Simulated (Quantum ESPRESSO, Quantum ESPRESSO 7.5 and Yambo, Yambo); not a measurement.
**TlCl (Fm-3m): one start, several treatments of the self-energy**

Aim: compare treatments of exchange, screening and correlation for the gap of TlCl (Fm-3m).

Main program and level: Quantum ESPRESSO 7.5 and Yambo 5.3.0; LDA and many-body steps on it, plane waves.

## (1) The structure

It takes space group Fm-3m (No. 225, cubic). The conventional cell has a = 6.439 Å, b = 6.439 Å, c = 6.439 Å, α = 90.00°, β = 90.00°, γ = 90.00°. Nearest to Tl lie 6 Cl at 3.22 Å. Nearest to Cl lie 6 Tl at 3.22 Å. Farther neighbours and most contacts between anions are not listed.

The cell and positions are those that the Materials Project relaxed with its own functionals (PBE, PBE+U or r2SCAN), kept fixed. This is not the form that TlCl usually takes at ambient conditions. Spin-orbit coupling is left out unless a step names it.

## (2) Empty states on the mesh, 4×4×4 mesh, 438 bands

This step: Quantum ESPRESSO 7.5; DFT, LDA, plane waves, norm-conserving pseudopotentials.

The sums over transitions need many empty states on a uniform mesh; this step solves for them.

Contents of pw.in:

```
&control
  calculation = 'nscf'
  prefix = 'x'
  outdir = 'o'
  pseudo_dir = 'pseudo'
/
&system
  ibrav = 0
  nat = 2
  ntyp = 2
  ecutwfc = 54.0
  nbnd = 438
  force_symmorphic = .true.
/
&electrons
  conv_thr = 1e-9
  electron_maxstep = 80
  diago_full_acc = .true.
  diago_thr_init = 5e-6
/
ATOMIC_SPECIES
  Tl 204.38 Tl.upf
  Cl 35.45 Cl.upf
CELL_PARAMETERS angstrom
  0.0000000000 3.2195507644 3.2195507644
  3.2195507644 0.0000000000 3.2195507644
  3.2195507644 3.2195507644 0.0000000000
ATOMIC_POSITIONS crystal
  Tl 0.0000000000 0.0000000000 0.0000000000
  Cl 0.5000000000 0.5000000000 0.5000000000
K_POINTS automatic
  4 4 4 0 0 0
```

Launch:

```bash
$ OMP_NUM_THREADS=1 mpirun -n 4 pw.x -nk 4 -in pw.in > pw.out
```

Log:

```text
Program PWSCF v.7.5 starts

     This program is part of the open-source Quantum ESPRESSO suite
     for quantum simulation of materials; please cite
         "P. Giannozzi et al., J. Phys.:Condens. Matter 21 395502 (2009);
         "P. Giannozzi et al., J. Phys.:Condens. Matter 29 465901 (2017);
         "P. Giannozzi et al., J. Chem. Phys. 152 154105 (2020);
     in publications or presentations arising from this work. More details at

     Atomic positions and unit cell read from directory:
     o/x.save/

     Message from routine setup:
[...]
54.6323  55.6428  55.6428  55.9376  55.9969  55.9969  59.6080  59.6080
     [... 43 further rows ...]
   192.2760 192.2760 192.4549 192.4549 192.7238 193.1016 193.1016 193.1234
   193.1234 193.6226 195.1310 195.4370 195.4370 195.8670

          k = 0.3536 0.0000 0.0000 (  3042 PWs)   bands (ev):

     [... further k-points ...]

     highest occupied, lowest unoccupied level (ev):     3.5212    5.6967

     XML data file, pseudopotentials, collected wavefunctions

=------------------------------------------------------------------------------=
   JOB DONE.
=------------------------------------------------------------------------------=
```

It took 55 s on 4 MPI ranks of Arm Neoverse V1, shared host; peak memory 0.74 GiB.

Numbers from this step:

- gap: 2.175 eV
- k of the valence top: 0, 0, -0.5
- k of the conduction bottom: 0, 0, -0.5
- least direct gap: 2.175 eV
- k points computed: 8
- lowest point of the top converged band, above the valence top: 190.6815 eV

On this mesh the gap is 2.175 eV.

The density comes from a self-consistent run that is not shown.

## (3) Conversion and set-up

This step: Yambo 5.3.0; conversion and set-up on LDA, plane waves, norm-conserving pseudopotentials.

The states are converted to the many-body program's format and the q mesh is built.

Launch:

```bash
$ (cd o/x.save; p2y > p2y.log; mv SAVE ../..); yambo > setup.log
```

Log:

```text
 Yambo, version 5.3.0

 [02] CORE Variables Setup
 =========================

  [02.01] Unit cells
  ==================

  Cell kind             :  FCC
  Atoms in the cell     :  Tl  Cl
  number of Tl atoms    :  1
  number of Cl atoms    :  1

  List of atomic masses
  Mass of Tl    :  204.3800
  Mass of Cl    :  35.45000

  List of atomic coordinates    : [cc]
  Tl1       :  0.000000  0.000000  0.000000  order 1
  Cl1       :  6.084069  6.084069  6.084069  order 2

  Alat factors          :  6.084069  6.084069  6.084069 [a.u.]
  Direct lattice volume :  450.4146 [a.u.]
[...]
==========================================

 IBZ Q-points                                      :   8
 BZ  Q-points                                      :   64

 K/Q-points units:
 rlu = crystal or reduced units; cc = cartesian coordinates; iku = interal k-units

 Q [1]          [rlu]:  0.000000  0.000000  0.000000
 Q [2]          [rlu]:  0.27021E-17  0.27021E-17  0.25000
 Q [3]          [rlu]: -0.54041E-17 -0.54041E-17 -0.50000
[...]
Q [7]          [rlu]: -0.13186E-16 -0.50000     -0.50000
 Q [8]          [rlu]:  0.250000 -0.500000 -0.250000

  [03.01] X indexes
  =================

   [03.01.01] Sigma indexes
   ========================

 [06] Game Over & Game summary
```

## (4) G0W0, Godby-Needs plasmon pole

G0W0 replaces the xc potential by the self-energy, built once from these orbitals. Only a window of levels is corrected, while the sums run over the empty bands that the input names.

This step: G0W0 on LDA, plane waves, norm-conserving pseudopotentials.

Contents of gw2.in:

```
HF_and_locXC
gw0
dyson
ppa
em1d
rim_cut
RandQpts= 1000000
RandGvec= 1 RL
EXXRLvcs= 54 Ry
VXCRLvcs= 216 Ry
Chimod= "HARTREE"
% BndsRnXp
 1 | 184 |
%
NGsBlkXp= 10.5 Ry
% LongDrXp
 1 | 1 | 1 |
%
% GbndRnge
 1 | 184 |
%
DysSolver= "n"
ExtendOut
PPAPntXp= 27.21138 eV
% QPkrange
 3 | 3 | 9 | 12 |
 1 | 1 | 9 | 12 |
%
```

Launch:

```bash
$ OMP_NUM_THREADS=1 mpirun -n 4 yambo -F gw2.in -J gw2 -C gw2 > gw2.log
```

Log:

```text
 Yambo, version 5.3.0

 [02] CORE Variables Setup
 =========================

  [... cell, symmetries and grids as in the set-up ...]

  [02.05] Energies & Occupations
  ==============================

  [X] === General ===
  [X] Electronic Temperature                        :  0.000000  0.000000 [eV K]
  [X] Bosonic    Temperature                        :  0.000000  0.000000 [eV K]
  [X] Finite Temperature mode                       : no
  [X] El. density                                   :  0.29965E+24 [cm-3]
  [X] Fermi Level                                   :  3.521173 [eV]

  [X] === Gaps and Widths ===
  [X] Conduction Band Min                           :  2.175479 [eV]
  [X] Valence Band Max                              :  0.000000 [eV]
  [X] Filled Bands                                  :  10
  [X] Empty Bands                                   :    11   438
  [X] Direct Gap                                    :  2.175479 [eV]
  [X] Direct Gap localized at k                     :  3
  [X] Indirect Gap                                  :  2.175479 [eV]
  [X] Indirect Gap between kpts                     :  3  3
  [X] Last valence band width                       :  2.271194 [eV]
  [X] 1st conduction band width                     :  4.579423 [eV]

 [03] Transferred momenta grid and indexing
 ==========================================

 IBZ Q-points                                      :   8
 BZ  Q-points                                      :   64

 K/Q-points units:
 rlu = crystal or reduced units; cc = cartesian coordinates; iku = interal k-units

 Q [1]          [rlu]:  0.000000  0.000000  0.000000
 Q [2]          [rlu]:  0.27021E-17  0.27021E-17  0.25000
 Q [3]          [rlu]: -0.54041E-17 -0.54041E-17 -0.50000
 Q [4]          [rlu]:  0.65930E-17  0.25000      0.25000
 Q [5]          [rlu]:  0.15700E-16  0.25000      0.50000
 Q [6]          [rlu]: -0.54041E-17  0.25000     -0.25000
 Q [7]          [rlu]: -0.13186E-16 -0.50000     -0.50000
 Q [8]          [rlu]:  0.250000 -0.500000 -0.250000

 [04] Coloumb potential Random Integration (RIM)
 ===============================================

  [04.01] RIM initialization
  ==========================

  * Diagonal components only detected *

  8 x (sBL volume)        :  0.068839 [a.u.]
  sBZ random points       :  1000000
  Points outside the sBZ  :   7996195
  RL volume               :  0.550715 [a.u.]
  Integrated volume       :  0.550977 [a.u.]

  [04.02] RIM integrals
  =====================

  Gamma point sphere radius             :  0.074341 [a.u.]
  Points outside the sphere             :   799659
  [Int_sBZ(q=0) 1/q^2]*(Vol_sBZ)^(-1/3) =:  7.764404
                                 should be <:  7.795600

  Summary of Coulomb integrals for non-metallic bands |Q|[au] RIM/Bare

  Q [1] 0.100000E-4 0.995998 * Q [2] 0.223592 1.064860
  Q [4] 0.258182 1.063169 * Q [6] 0.365124 1.026099
  Q [5] 0.428146 1.019144 * Q [3] 0.447184 1.017217
  Q [7] 0.516364 1.014132 * Q [8] 0.577312 1.010980

 [WARNING] [Xp] User bands 1-184 break level degeneracy

 [05] Dipoles
 ============

  [05.01] Setup: observables and procedures
  =========================================

 [06] Dynamic Dielectric Matrix (PPA)
 ====================================

 [WR./gw2//ndb.pp]---------------------------------------------------------------
  Brillouin Zone Q/K grids (IBZ/BZ)                :    8   64    8   64
  RL vectors                                       :   3719 [WF]
  Coulomb cutoff potential                         : none
  Electronic Temperature                           :  0.000000 [K]
  Bosonic    Temperature                           :  0.000000 [K]
  PPA    diel. fun.  energies                      : Slater exchange(X)+Perdew & Wang(C)
  wavefunctions                                    : Slater exchange(X)+Perdew & Wang(C)
  Global Gauge                                     : length
  X matrix size                                    :  283
  X band range                                     :    1  184
  X e/h energy range                               : -1.000000 -1.000000 [eV]
  X Time ordering                                  : R
  X Hxc Kernel                                     : HARTREE
  X Drude frequency                                :  0.000000  0.000000
  X poles                                          :  100.0000 [o/o]
  RL vectors in the sum                            :   3719
  [r,Vnl] included                                 : yes
  Field direction                                  :  0.577350E-5  0.577350E-5  0.577350E-5
  BZ energy Double Grid                            : no
  BZ energy DbGd points                            : 0
  BZ Q point size factor                           : -1.000000
  X Optical Averaged directions                    : none

 [07] Local Exchange-Correlation + Non-Local Fock
 ================================================

 [VXC] Plane waves :  24045
 [EXS] Plane waves :  3071

 QP @ state[ 1 ] K range:  1  1
 QP @ state[ 1 ] b range:   9  12
 QP @ state[ 2 ] K range:  3  3
 QP @ state[ 2 ] b range:   9  12

 [xc] Functional : Slater exchange(X)+Perdew & Wang(C)
 [xc] LIBXC used to calculate xc functional
  PP Number of Atomic Species                      :  2
  NLCC RL compoments                               :  24045
  PP Number of Atomic Species                      :  2
  NLCC RL compoments                               :  24045

 [xc] E_xc :  -9.372665 [Ha]
      E_xc :  -18.74533 [Ry]

  Local XC kind (lXC) : Slater exchange(X)+Perdew & Wang(C)
  Non-Local XC kind (nlXC) : Hartree-Fock

  Corrections @ K [1] :  [eV]
 <9|nlXC|9> = -18.07756 -0.29281E-17 <9|lXC|9> = -13.66538  0.94224E-25
 <10|nlXC|10> = -18.07765  0.54133E-17 <10|lXC|10> = -13.66538 -0.14161E-15
 <11|nlXC|11> = -6.272672  0.12388E-17 <11|lXC|11> = -10.42818  0.19026E-21
 <12|nlXC|12> = -6.272458  0.11440E-17 <12|lXC|12> = -10.42818  0.15373E-21

  Corrections @ K [3] :  [eV]
 <9|nlXC|9> = -18.20892  0.18910E-16 <9|lXC|9> = -13.99080 -0.26553E-16
 <10|nlXC|10> = -17.13786  0.55406E-17 <10|lXC|10> = -14.38755  0.94410E-16
 <11|nlXC|11> = -5.118275 -0.36744E-17 <11|lXC|11> = -8.435000  0.47204E-16
 <12|nlXC|12> = -5.793239  0.25428E-17 <12|lXC|12> = -9.488837 -0.76707E-16

 [08] Dyson equation: Newton solver
 ==================================

  [08.01] G0W0 (W PPA)
  ====================

  [  GW  ] Bands range     :    1  184
  [GW/PPA] G damping       :  0.100000 [eV]

  QP @ state[ 1 ] K range:  1  1
  QP @ state[ 1 ] b range:   9  12
  QP @ state[ 2 ] K range:  3  3
  QP @ state[ 2 ] b range:   9  12

   Sc/G bands                                       :    1  184
   Sc/G damping                                     :  0.100000 ev
   Sc bands terminator                              : no
   Sx RL components                                 :  3071

   QP @ state[ 1 ] K range                          :  1  1
   QP @ state[ 1 ] b range                          :   9  12
   QP @ state[ 2 ] K range                          :  3  3
   QP @ state[ 2 ] b range                          :   9  12
   GF energies kind                                 : Slater exchange(X)+Perdew & Wang(C)
   GF WF`s kind                                     : Slater exchange(X)+Perdew & Wang(C)
   Xs energies kind                                 : Slater exchange(X)+Perdew & Wang(C)
   Xs WF`s kind                                     : Slater exchange(X)+Perdew & Wang(C)

 [11] Game Over & Game summary
```

This step gave:

```
G0W0 gap on the points computed              : 3.927 eV
starting gap on the mesh                     : 2.175 eV
k of the valence top                         : 0, 0, -0.5
k of the conduction bottom                   : 0, 0, -0.5
least direct G0W0 gap on the computed points : 3.927 eV
Z at the valence top                         : 0.8002
Z at the conduction bottom                   : 0.8393
```

The gap on the mesh goes from 2.18 eV to 3.93 eV, a correction of +1.75 eV.

[end of part 1 of 2]

[Paths, hosts, dates, memory and timing lines, banners, echoed tables and standing remarks are left out of the program output.]

[Logs are printed without paths, hosts, clocks, repeated set-up lines and the standing remarks that a program may print on its own settings, such as how far it seeks lower states.]

[Runs of the session that timed out or met a known fault of the program may be left out.]

[Hosts, paths, dates, database ids (printed as entryN), source tags and the programs' standing remarks are cut or masked in the printed files.]
